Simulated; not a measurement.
# Cost against accuracy in the optics of CdSe (Cadmoselite)

How far do the settings move the optical read-outs of CdSe (Cadmoselite)? The cell comes from an older database entry, whose edges can differ from later determinations, mostly by under a per cent.

Calculated with an electronic-structure code; DFT, PBE, plane-wave PAW, default files, scalar-relativistic, independent-particle optical response without local fields.

The database entry behind the starting cell differs from later determinations by our own check (inner coordinate of an old entry), so it need not match the best structure at ambient conditions.

## 1. Set-up

Symmetry: P6_3mc, No. 186, hexagonal system. Conventional cell: a = 4.300 Å, b = 4.300 Å, c = 7.020 Å, α = 90.00°, β = 90.00°, γ = 120.00°. Cd has 4 Se at 2.61 to 2.70 Å nearest. Se has 4 Cd at 2.61 to 2.70 Å nearest. Farther neighbours and most contacts between anions are not listed.

As a file:

```cif
data_structure
_symmetry_space_group_name_H-M 'P6_3mc'
_symmetry_Int_Tables_number 186
_cell_length_a 4.3000
_cell_length_b 4.3000
_cell_length_c 7.0200
_cell_angle_alpha 90.000
_cell_angle_beta 90.000
_cell_angle_gamma 120.000
_cell_volume 112.41
loop_
_atom_site_label
_atom_site_type_symbol
_atom_site_symmetry_multiplicity
_atom_site_Wyckoff_symbol
_atom_site_fract_x
_atom_site_fract_y
_atom_site_fract_z
_atom_site_occupancy
Cd1 Cd 2 b 0.66667 0.33333 0.50000 1
Se1 Se 2 b 0.66667 0.33333 0.88500 1
```

## 2. Spectrum

With the density converged, the vertical transitions are summed over the zone.

input.yaml reads:

```yaml
crystal:
  lattice:
    - [4.3, 0.0, 0.0]
    - [-2.15, 3.7239092363, 0.0]
    - [0.0, 0.0, 7.02]
  atoms:
    - { symbol: Cd, position: [0.6666666667, 0.3333333333, 0.5] }
    - { symbol: Cd, position: [0.3333333333, 0.6666666667, 0.0] }
    - { symbol: Se, position: [0.6666666667, 0.3333333333, 0.885] }
    - { symbol: Se, position: [0.3333333333, 0.6666666667, 0.385] }
kpoints:
  mp_grid: { grid: [6, 6, 3] }
scf:
  occupations: { method: fixed }
hamiltonian:
  xc: pbe
  pseudopotentials: { kind: paw }
output:
  optics:
    e_range: [0, 20]
    de: 0.05
    sigma: 0.15
    nscf_kmesh: { grid: [9, 9, 4] }
    bands: { spectra_wanted_up_to: 20 }
```

Started as:

```console
$ dft run input.yaml --threads 4 --pin off --max-ram 8192MiB --backend cpu --events-out ev --progress --plain --runs-dir out
```

Numbers of over 12 decimals in the logs are rounded to 6 here.

Output:

```text
[...]
Crystal: 4 atoms, lattice volume = 112.410 Å³
Basis set: ecut = 420 eV, 2189 PW (Γ)
Bands: 44, of which v1, the nominal top of the filled ones, is band 36 counted from 1 (35 counted from 0)
[...]
Space group: P63mc (ITA 186), of the structure as read, at distance tolerance 4.8e-5 Å
k-points: 14 of 108 (time reversal used)
[...]
preconditioner: auto → Resta (q_TF=auto, 2.533 Å⁻¹)  ε∞=4.0  [insulator: Δε(μ)=0.690 eV  Ē_g=12.155 eV  n_scr=34 (ndim 8)  ℏωp=21.0 eV  f_vac=0.201  ε∞_Penn≈4.0]
[...]
SCF 1 converged in 10 iterations: F = -27449.505568 eV  dr2 = 3.75e-12
[...]
SCF converged after 10 iterations
Free energy (F): -27449.505568 eV
[...]
Fermi energy:    7.478893 eV
[...]
(head of the table of spectra)
# eps_inf(xx yy zz) = 7.864360 7.864360 7.834030
# eps_inf_bands = all
# eps_inf_summed_bands(xx yy zz) = 7.779044 7.779044 7.748532
# eps_inf_completed(xx yy zz) = 7.864360 7.864360 7.834030
# k_sum = mesh_cells
# eps2_relative_error = 0.0005
# eps_inf_relative_error = 0.0038
# f_sum_n_eff(xx yy zz) = 29.863584 29.863584 29.819203 of n_electrons = 72.000000
# f_sum_n_eff_momentum_only(xx yy zz) = 21.275704 21.275704 21.237128
# n_bands = 90
# n_bands_set_by = photon_energy
# valid_up_to_ev = 31.184515
# evaluated_top_ev = 135.350000
# all_electron_strengths = true
# band_completion = completed
# lanczos_steps = 6
# wanted_up_to_ev = 20.000000
# change_inside_cells = 0.0004 (estimated)
```

The job ended after 2 min (4 threads of Arm Neoverse V1, shared host; peak memory 1.6 GiB; 7.9 min of CPU time).

Read-outs, printed or worked out from the files:

* electronic dielectric constant ε∞, mean over x, y and z (by symmetry where fewer were run): 7.854
* absorption onset, first axis (α over 10⁴ cm⁻¹, or the direct gap if that lies higher): 0.7749 eV
* main peak of Im epsilon, first axis: 6.221 eV
* centre of weight of the strongest loss peak in the window: 14.83 eV
* photocurrent from vertical transitions in a film 500 nm thick on a perfect mirror (two passes), AM1.5G, no front reflection, all carriers collected: 56.19 mA/cm²
* least direct gap on the mesh: 0.7017 eV
* bands summed: 90
* spectra valid up to: 31.18 eV
* program's estimate of the k-sum error in Im epsilon: 0.05 %
* electrons in the f-sum: 29.86

Table of Im ε by photon energy; read off at these points:

| photon energy (eV) | E ∥ x or y | E ∥ z |
| --- | --- | --- |
| 0.00 | 0 | 0 |
| 0.50 | 0.0183 | 0.0155 |
| 1.00 | 1.42 | 1.49 |
| 1.50 | 1.77 | 1.90 |
| 2.00 | 1.94 | 2.11 |
| 2.50 | 2.30 | 2.38 |
| 3.00 | 4.70 | 2.93 |
| 3.50 | 5.02 | 4.67 |
| 4.00 | 8.11 | 10.8 |
| 4.50 | 8.18 | 9.62 |
| 5.00 | 8.48 | 5.76 |
| 5.10 | 8.81 | 4.63 |
| 5.50 | 4.69 | 3.00 |
| 6.00 | 8.73 | 8.86 |
| 6.20 | 10.5 | 12.5 |
| 6.50 | 7.31 | 7.63 |
| 7.00 | 6.94 | 5.39 |
| 7.50 | 6.50 | 6.72 |
| 8.00 | 3.24 | 3.22 |
| 8.50 | 2.84 | 2.94 |
| 9.00 | 2.35 | 2.35 |
| 9.50 | 1.75 | 2.18 |
| 10.00 | 1.36 | 1.55 |
| 10.50 | 1.48 | 1.12 |
| 11.00 | 1.47 | 1.34 |
| 11.50 | 1.08 | 1.09 |
| 12.00 | 0.742 | 0.824 |
| 12.50 | 0.807 | 0.781 |
| 13.00 | 0.908 | 0.883 |
| 13.50 | 0.708 | 0.728 |
| 14.00 | 0.925 | 1.11 |
| 14.50 | 0.688 | 0.701 |
| 15.00 | 0.733 | 0.650 |
| 15.50 | 0.643 | 0.718 |
| 16.00 | 0.519 | 0.539 |
| 16.50 | 0.445 | 0.404 |
| 17.00 | 0.555 | 0.524 |
| 17.50 | 0.529 | 0.478 |
| 18.00 | 0.400 | 0.363 |
| 18.50 | 0.396 | 0.412 |
| 19.00 | 0.475 | 0.455 |
| 19.50 | 0.466 | 0.492 |
| 20.00 | 0.464 | 0.541 |

The most distinct maxima of the Im ε (E ∥ x or y) lie at 5.10 and 6.20 eV, the highest at 6.2 eV. 

## 3. Spin-orbit coupling

Does spin-orbit coupling matter here? It needs spinor wave functions, so it costs several times more.

This step: DFT, PBE, plane-wave PAW, default files, with spin-orbit coupling, independent-particle optical response without local fields.

Changes to input.yaml since step 2:

```diff
@@ -16,3 +16,6 @@
   xc: pbe
-  pseudopotentials: { kind: paw }
+  pseudopotentials: { kind: paw_fr }
+magnetization:
+  noncollinear: true
+  spin_orbit: true
 output:
```

Output:

```text
Engine: dft, aarch64-unknown-linux-gnu
Pseudopotentials: kind: paw_fr
Pseudopotential: Cd, paw_fr, valence charge 20, recommended cutoff 420 eV (normal), Cd.paw#standard-fr
Pseudopotential: Se, paw_fr, valence charge 16, recommended cutoff 420 eV (normal), Se.paw#standard-fr
Functional definition: PBE
  parameter kappa = 0.804
  parameter beta = 0.066725
  exchange = pbe_x(kappa = kappa, mu = beta*pi^2/3)
  correlation = pbe_c(beta = beta)
non-collinear run that drives no moment, with spin-orbit: no starting moment large enough to seed its density (crystal.atoms[].spin), no starting occupations that ask for one, no magnetisation constraint and no magnetic field, so the semilocal B_xc is pinned to zero
Crystal: 4 atoms, lattice volume = 112.410 Å³
Basis set: ecut = 420 eV, 2189 PW (Γ)
Bands: 88, of which v1, the nominal top of the filled ones, is band 72 counted from 1 (71 counted from 0)
Symmetry: 12 space group operations + 12 with time reversal
Magnetic group: BNS 186.204 (UNI 1434), of the structure as read, at distance tolerance 4.8e-5 Å
k-points: 14 of 108 (time reversal used)
Projection manifold: j_resolved (fully-relativistic pseudo-atomic orbitals)
Non-local potential: Cd, projectors of the file, l = 0: 3, l = 1: 4, l = 2: 4, l = 3: 2
Non-local potential: Se, projectors of the file, l = 0: 2, l = 1: 4, l = 2: 6, l = 3: 2
PAW form: soft (Blöchl's): semilocal exchange-correlation on the pseudo side does not see the compensation charge
PAW one-centre angular grid: Cd, 590 points (default); XC on 64 Gauss nodes
PAW one-centre angular grid: Se, 590 points (default); XC on 96 Gauss nodes
Initial density: superposition of atomic densities (chi_scale 0.1, normalization cell, long waves kept (reshape's long-wave potential 0.00 eV rms))
Initial wavefunctions: pseudopotential atomic-orbital guess
Functional: x = pbe(κ = 0.804, μ = 0.219515), c = pbe(β = 0.066725)
SCF iter   1: F=—  HF=-27456.355764 eV  |F-HF|=—  |Δ(HF+E_count)|=         —  Δρ=5.27e-2  dr2=3.07e0  dr2_m=0.00e0 (ungated)  ethr=3.10e-3  |M|=0.00e0 ∫|m|=0.00e0 μB  |m|>n=0.0e0 m-floor=0.0e0 τ_xc=0.0e0  β_m=0.30  ⟨swp⟩=5.8  Hψ=4609  notcnv=0  defer=165
preconditioner: auto → Resta (q_TF=auto, 2.533 Å⁻¹)  ε∞=3.5  [insulator: Δε(μ)=0.271 eV  Ē_g=13.311 eV  n_scr=34 (ndim 8)  ℏωp=21.0 eV  f_vac=0.162  ε∞_Penn≈3.5]
spin=Noncollinear: Resta preconditioning applied to the charge; magnetization (m_x, m_y, m_z) channels mix plain (no charge-response kernel on spin).
SCF iter   2: F=—  HF=-27455.559077 eV  |F-HF|=—  |Δ(HF+E_count)|=   7.97e-1  Δρ=2.95e-2  dr2=9.47e-1  dr2_m=0.00e0 (ungated)  ethr=3.10e-3  |M|=0.00e0 ∫|m|=0.00e0 μB  |m|>n=0.0e0 m-floor=0.0e0 τ_xc=0.0e0  β_m=0.47  ⟨swp⟩=2.0  Hψ=1869  notcnv=0  defer=164
SCF iter   3: F=—  HF=-27455.231163 eV  |F-HF|=—  |Δ(HF+E_count)|=   3.28e-1  Δρ=9.56e-3  dr2=6.41e-2  dr2_m=0.00e0 (ungated)  ethr=1.32e-3  |M|=0.00e0 ∫|m|=0.00e0 μB  |m|>n=0.0e0 m-floor=0.0e0 τ_xc=0.0e0  β_m=0.70  ⟨swp⟩=2.9  Hψ=1784  notcnv=0  defer=164
SCF iter   4: F=—  HF=-27455.212906 eV  |F-HF|=—  |Δ(HF+E_count)|=   1.83e-2  Δρ=1.34e-3  dr2=3.26e-3  dr2_m=0.00e0 (ungated)  ethr=8.90e-5  |M|=0.00e0 ∫|m|=0.00e0 μB  |m|>n=0.0e0 m-floor=0.0e0 τ_xc=0.0e0  β_m=0.70  ⟨swp⟩=2.0  Hψ=1890  notcnv=0  defer=166
SCF iter   5: F=—  HF=-27455.212985 eV  |F-HF|=—  |Δ(HF+E_count)|=   7.86e-5  Δρ=5.32e-4  dr2=5.18e-4  dr2_m=0.00e0 (ungated)  ethr=4.52e-6  |M|=0.00e0 ∫|m|=0.00e0 μB  |m|>n=0.0e0 m-floor=0.0e0 τ_xc=0.0e0  β_m=0.77  ⟨swp⟩=2.0  Hψ=1916  notcnv=0  defer=168
SCF iter   6: F=—  HF=-27455.213515 eV  |F-HF|=—  |Δ(HF+E_count)|=   5.30e-4  Δρ=2.24e-4  dr2=9.02e-5  dr2_m=0.00e0 (ungated)  ethr=7.19e-7  |M|=0.00e0 ∫|m|=0.00e0 μB  |m|>n=0.0e0 m-floor=0.0e0 τ_xc=0.0e0  β_m=0.89  ⟨swp⟩=2.0  Hψ=1914  notcnv=0  defer=168
SCF iter   7: F=—  HF=-27455.213694 eV  |F-HF|=—  |Δ(HF+E_count)|=   1.79e-4  Δρ=4.58e-5  dr2=4.21e-6  dr2_m=0.00e0 (ungated)  ethr=1.25e-7  |M|=0.00e0 ∫|m|=0.00e0 μB  |m|>n=0.0e0 m-floor=0.0e0 τ_xc=0.0e0  β_m=0.94  ⟨swp⟩=2.0  Hψ=1628  notcnv=0  defer=166
SCF iter   8: F=—  HF=-27455.213589 eV  |F-HF|=—  |Δ(HF+E_count)|=   1.05e-4  Δρ=1.29e-5  dr2=2.11e-7  dr2_m=0.00e0 (ungated)  ethr=5.85e-9  |M|=0.00e0 ∫|m|=0.00e0 μB  |m|>n=0.0e0 m-floor=0.0e0 τ_xc=0.0e0  β_m=0.97  ⟨swp⟩=2.3  Hψ=1621  notcnv=0  defer=160
SCF iter   9: F=—  HF=-27455.213590 eV  |F-HF|=—  |Δ(HF+E_count)|=   9.47e-7  Δρ=2.45e-6  dr2=9.96e-9  dr2_m=0.00e0 (ungated)  ethr=2.93e-10  |M|=0.00e0 ∫|m|=0.00e0 μB  |m|>n=0.0e0 m-floor=0.0e0 τ_xc=0.0e0  β_m=0.99  ⟨swp⟩=2.8  Hψ=1823  notcnv=0  defer=162
SCF iter  10: F=—  HF=-27455.213590 eV  |F-HF|=—  |Δ(HF+E_count)|=   3.14e-8  Δρ=6.76e-7  dr2=5.14e-10  dr2_m=0.00e0 (ungated)  ethr=1.38e-11  |M|=0.00e0 ∫|m|=0.00e0 μB  |m|>n=0.0e0 m-floor=0.0e0 τ_xc=0.0e0  β_m=0.99  ⟨swp⟩=2.1  Hψ=1863  notcnv=0  defer=162
SCF iter  11: F=—  HF=-27455.213590 eV  |F-HF|=—  |Δ(HF+E_count)|=  9.13e-10  Δρ=1.42e-7  dr2=2.02e-11  dr2_m=0.00e0 (ungated)  ethr=1.00e-12  |M|=0.00e0 ∫|m|=0.00e0 μB  |m|>n=0.0e0 m-floor=0.0e0 τ_xc=0.0e0  β_m=1.00  ⟨swp⟩=2.0  Hψ=1580  notcnv=0  defer=162
SCF iter  12: F=-27455.213590 eV  HF=-27455.213590 eV  |F-HF|=0.00e0  |Δ(HF+E_count)|=  3.27e-11  Δρ=2.18e-8  dr2=7.44e-13  dr2_m=0.00e0 (ungated)  ethr=1.00e-12  |M|=0.00e0 ∫|m|=0.00e0 μB  |m|>n=0.0e0 m-floor=0.0e0 τ_xc=0.0e0  ⟨swp⟩=11.6  Hψ=5223  notcnv=0
SCF 1 converged in 12 iterations: F = -27455.213590 eV  dr2 = 7.44e-13
[...]
NSCF: frozen V_eff on 36 k-points
```

Run time: 18 min. Hardware: 4 threads; peak memory 4 GiB.

The column dr2 measures how far the density is from self-consistency, as an energy; F and HF (Harris–Foulkes) agree once it is small.

The run was cut off at the time limit after its SCF cycle had converged; no result of it is taken.

## 4. Second-order susceptibility

Perturbation theory gives the static χ(2) as a third derivative of the energy, with local fields and without empty bands; it vanishes with a centre of inversion.

This step: DFT, PBE, plane-wave PAW, default files, scalar-relativistic, static second-order response by perturbation theory.

input.yaml, the sections that differ from step 3:

```yaml
hamiltonian:
  xc: pbe
  pseudopotentials: { kind: paw }
dielectric:
  raman: true
# crystal, kpoints, scf: as in step 3
# magnetization: removed
# output: removed
```

Output:

```text
[... 1 set-up line left out ...]
Pseudopotentials: kind: paw
Pseudopotential: Cd, paw, valence charge 20, recommended cutoff 420 eV (normal), Cd.paw
Pseudopotential: Se, paw, valence charge 16, recommended cutoff 420 eV (normal), Se.paw
[... 5 set-up lines left out ...]
Crystal: 4 atoms, lattice volume = 112.410 Å³
Basis set: ecut = 420 eV, 2189 PW (Γ), exchange–correlation on 60×60×96 points (8 copies of the dense FFT grid, shifted against one another)
Bands: 44, of which v1, the nominal top of the filled ones, is band 36 counted from 1 (35 counted from 0)
Symmetry: 12 space group operations
k-points: 34 of 108 (irreducible under 2 space group operations, time reversal used)
Non-local potential: Cd, projectors of the file, l = 0: 3, l = 1: 2, l = 2: 2, l = 3: 1
Non-local potential: Se, projectors of the file, l = 0: 2, l = 1: 2, l = 2: 3, l = 3: 1
[... 2 set-up lines left out ...]
PAW one-centre angular grid: Se, 590 points (default); XC on 64 Gauss nodes
Initial density: superposition of atomic densities (neutral atoms: chi_scale 0, normalization atom), corrected by the library's trained network
[... 2 set-up lines left out ...]
SCF iter   1: F=—  HF=-27449.504212 eV  |F-HF|=—  |Δ(HF+E_count)|=         —  Δρ=8.25e-4  dr2=1.49e-3  ethr=1.77e-3  ⟨swp⟩=4.9  Hψ=4563  notcnv=0  defer=202
preconditioner: auto → Resta (q_TF=auto, 2.533 Å⁻¹)  ε∞=4.0  [insulator: Δε(μ)=0.690 eV  Ē_g=12.155 eV  n_scr=34 (ndim 8)  ℏωp=21.0 eV  f_vac=0.201  ε∞_Penn≈4.0]
SCF iter   2: F=—  HF=-27449.505434 eV  |F-HF|=—  |Δ(HF+E_count)|=   1.22e-3  Δρ=4.61e-4  dr2=4.20e-4  ethr=2.07e-6  ⟨swp⟩=2.1  Hψ=2451  notcnv=0  defer=203
SCF iter   3: F=—  HF=-27449.505492 eV  |F-HF|=—  |Δ(HF+E_count)|=   5.79e-5  Δρ=2.01e-4  dr2=3.70e-5  ethr=5.83e-7  ⟨swp⟩=2.0  Hψ=2068  notcnv=0  defer=203
SCF iter   4: F=—  HF=-27449.505510 eV  |F-HF|=—  |Δ(HF+E_count)|=   1.78e-5  Δρ=8.96e-5  dr2=9.68e-6  ethr=5.14e-8  ⟨swp⟩=2.9  Hψ=2492  notcnv=0  defer=125
SCF iter   5: F=—  HF=-27449.505518 eV  |F-HF|=—  |Δ(HF+E_count)|=   7.91e-6  Δρ=2.92e-5  dr2=1.45e-6  ethr=1.34e-8  ⟨swp⟩=2.0  Hψ=1995  notcnv=0  defer=109
SCF iter   6: F=—  HF=-27449.505554 eV  |F-HF|=—  |Δ(HF+E_count)|=   3.58e-5  Δρ=9.20e-6  dr2=8.78e-8  ethr=2.02e-9  ⟨swp⟩=2.0  Hψ=1999  notcnv=0  defer=109
SCF iter   7: F=—  HF=-27449.505554 eV  |F-HF|=—  |Δ(HF+E_count)|=   1.96e-7  Δρ=4.43e-6  dr2=1.95e-8  ethr=1.22e-10  ⟨swp⟩=2.0  Hψ=2339  notcnv=0  defer=109
SCF iter   8: F=—  HF=-27449.505554 eV  |F-HF|=—  |Δ(HF+E_count)|=   3.05e-9  Δρ=1.07e-6  dr2=1.83e-9  ethr=2.71e-11  ⟨swp⟩=2.0  Hψ=2339  notcnv=0  defer=109
SCF iter   9: F=-27449.505554 eV  HF=-27449.505554 eV  |F-HF|=1.49e-10  |Δ(HF+E_count)|=   4.83e-9  Δρ=2.50e-7  dr2=7.70e-11  ethr=1.00e-12  ⟨swp⟩=8.0  Hψ=6388  notcnv=0
SCF 1 converged in 9 iterations: F = -27449.505554 eV  dr2 = 7.70e-11
[...]
NSCF: frozen V_eff on 4 k-points
DFPT response loops at Γ: preconditioner auto → none (the input reference at scf.mixing.eps_inf says where Resta's filter doesn't serve); β = 0.50; Broyden in place of MSR1
── the response to a field inside a basis, on 14×14×8 k-points: an SCF that follows is theirs, and a resumed run solves both again ──
Bands: 37, of which v1, the nominal top of the filled ones, is band 36 counted from 1 (35 counted from 0)
k-points: 224
[...]
Eigensolver: Dense (224 Hₖ)
[...]
SCF 1 converged in 8 iterations: F = -27449.468926 eV  dr2 = 2.49e-11
DFPT response loops at Γ: mixed as the last ones told, above
DFPT response loops at Γ: mixed as the last ones told, above
```

The job ended after 34 min (4 threads; peak memory 4 GiB).

The run was cut off at the time limit after its SCF cycle had converged; no result of it is taken.

## 5. Summary of results

- electronic dielectric constant ε∞, mean over x, y and z (by symmetry where fewer were run) (independent particles): 7.85
- absorption onset, first axis (α over 10⁴ cm⁻¹, or the direct gap if that lies higher): 0.775 eV
- main peak of Im epsilon, first axis: 6.22 eV
- centre of weight of the strongest loss peak in the window, first axis: 14.8 eV
- photocurrent from vertical transitions in a film 500 nm thick on a perfect mirror (two passes), AM1.5G, no front reflection, all carriers collected: 56.2 mA/cm²

What this shows: The absorption coefficient passes 10⁴ cm⁻¹ at 0.77 eV, in the infrared, so it absorbs across the visible. Excitons and phonon-assisted transitions are missing, and so are local fields; PBE gaps are as a rule too small, which pulls the onset down and ε∞ up. In the base run ε includes the program's bounded estimate of what the bands above those summed add. Besides steps told in other documents, this task had 2 steps that ran out of time; those not told in a step above aren't shown.

[Logs are printed without paths, hosts, clocks, repeated set-up lines and the standing remarks that a program may print on its own settings, such as how far it seeks lower states.]

[Hosts, paths, dates, database ids (printed as entryN), source tags and the programs' standing remarks are cut or masked in the printed files.]
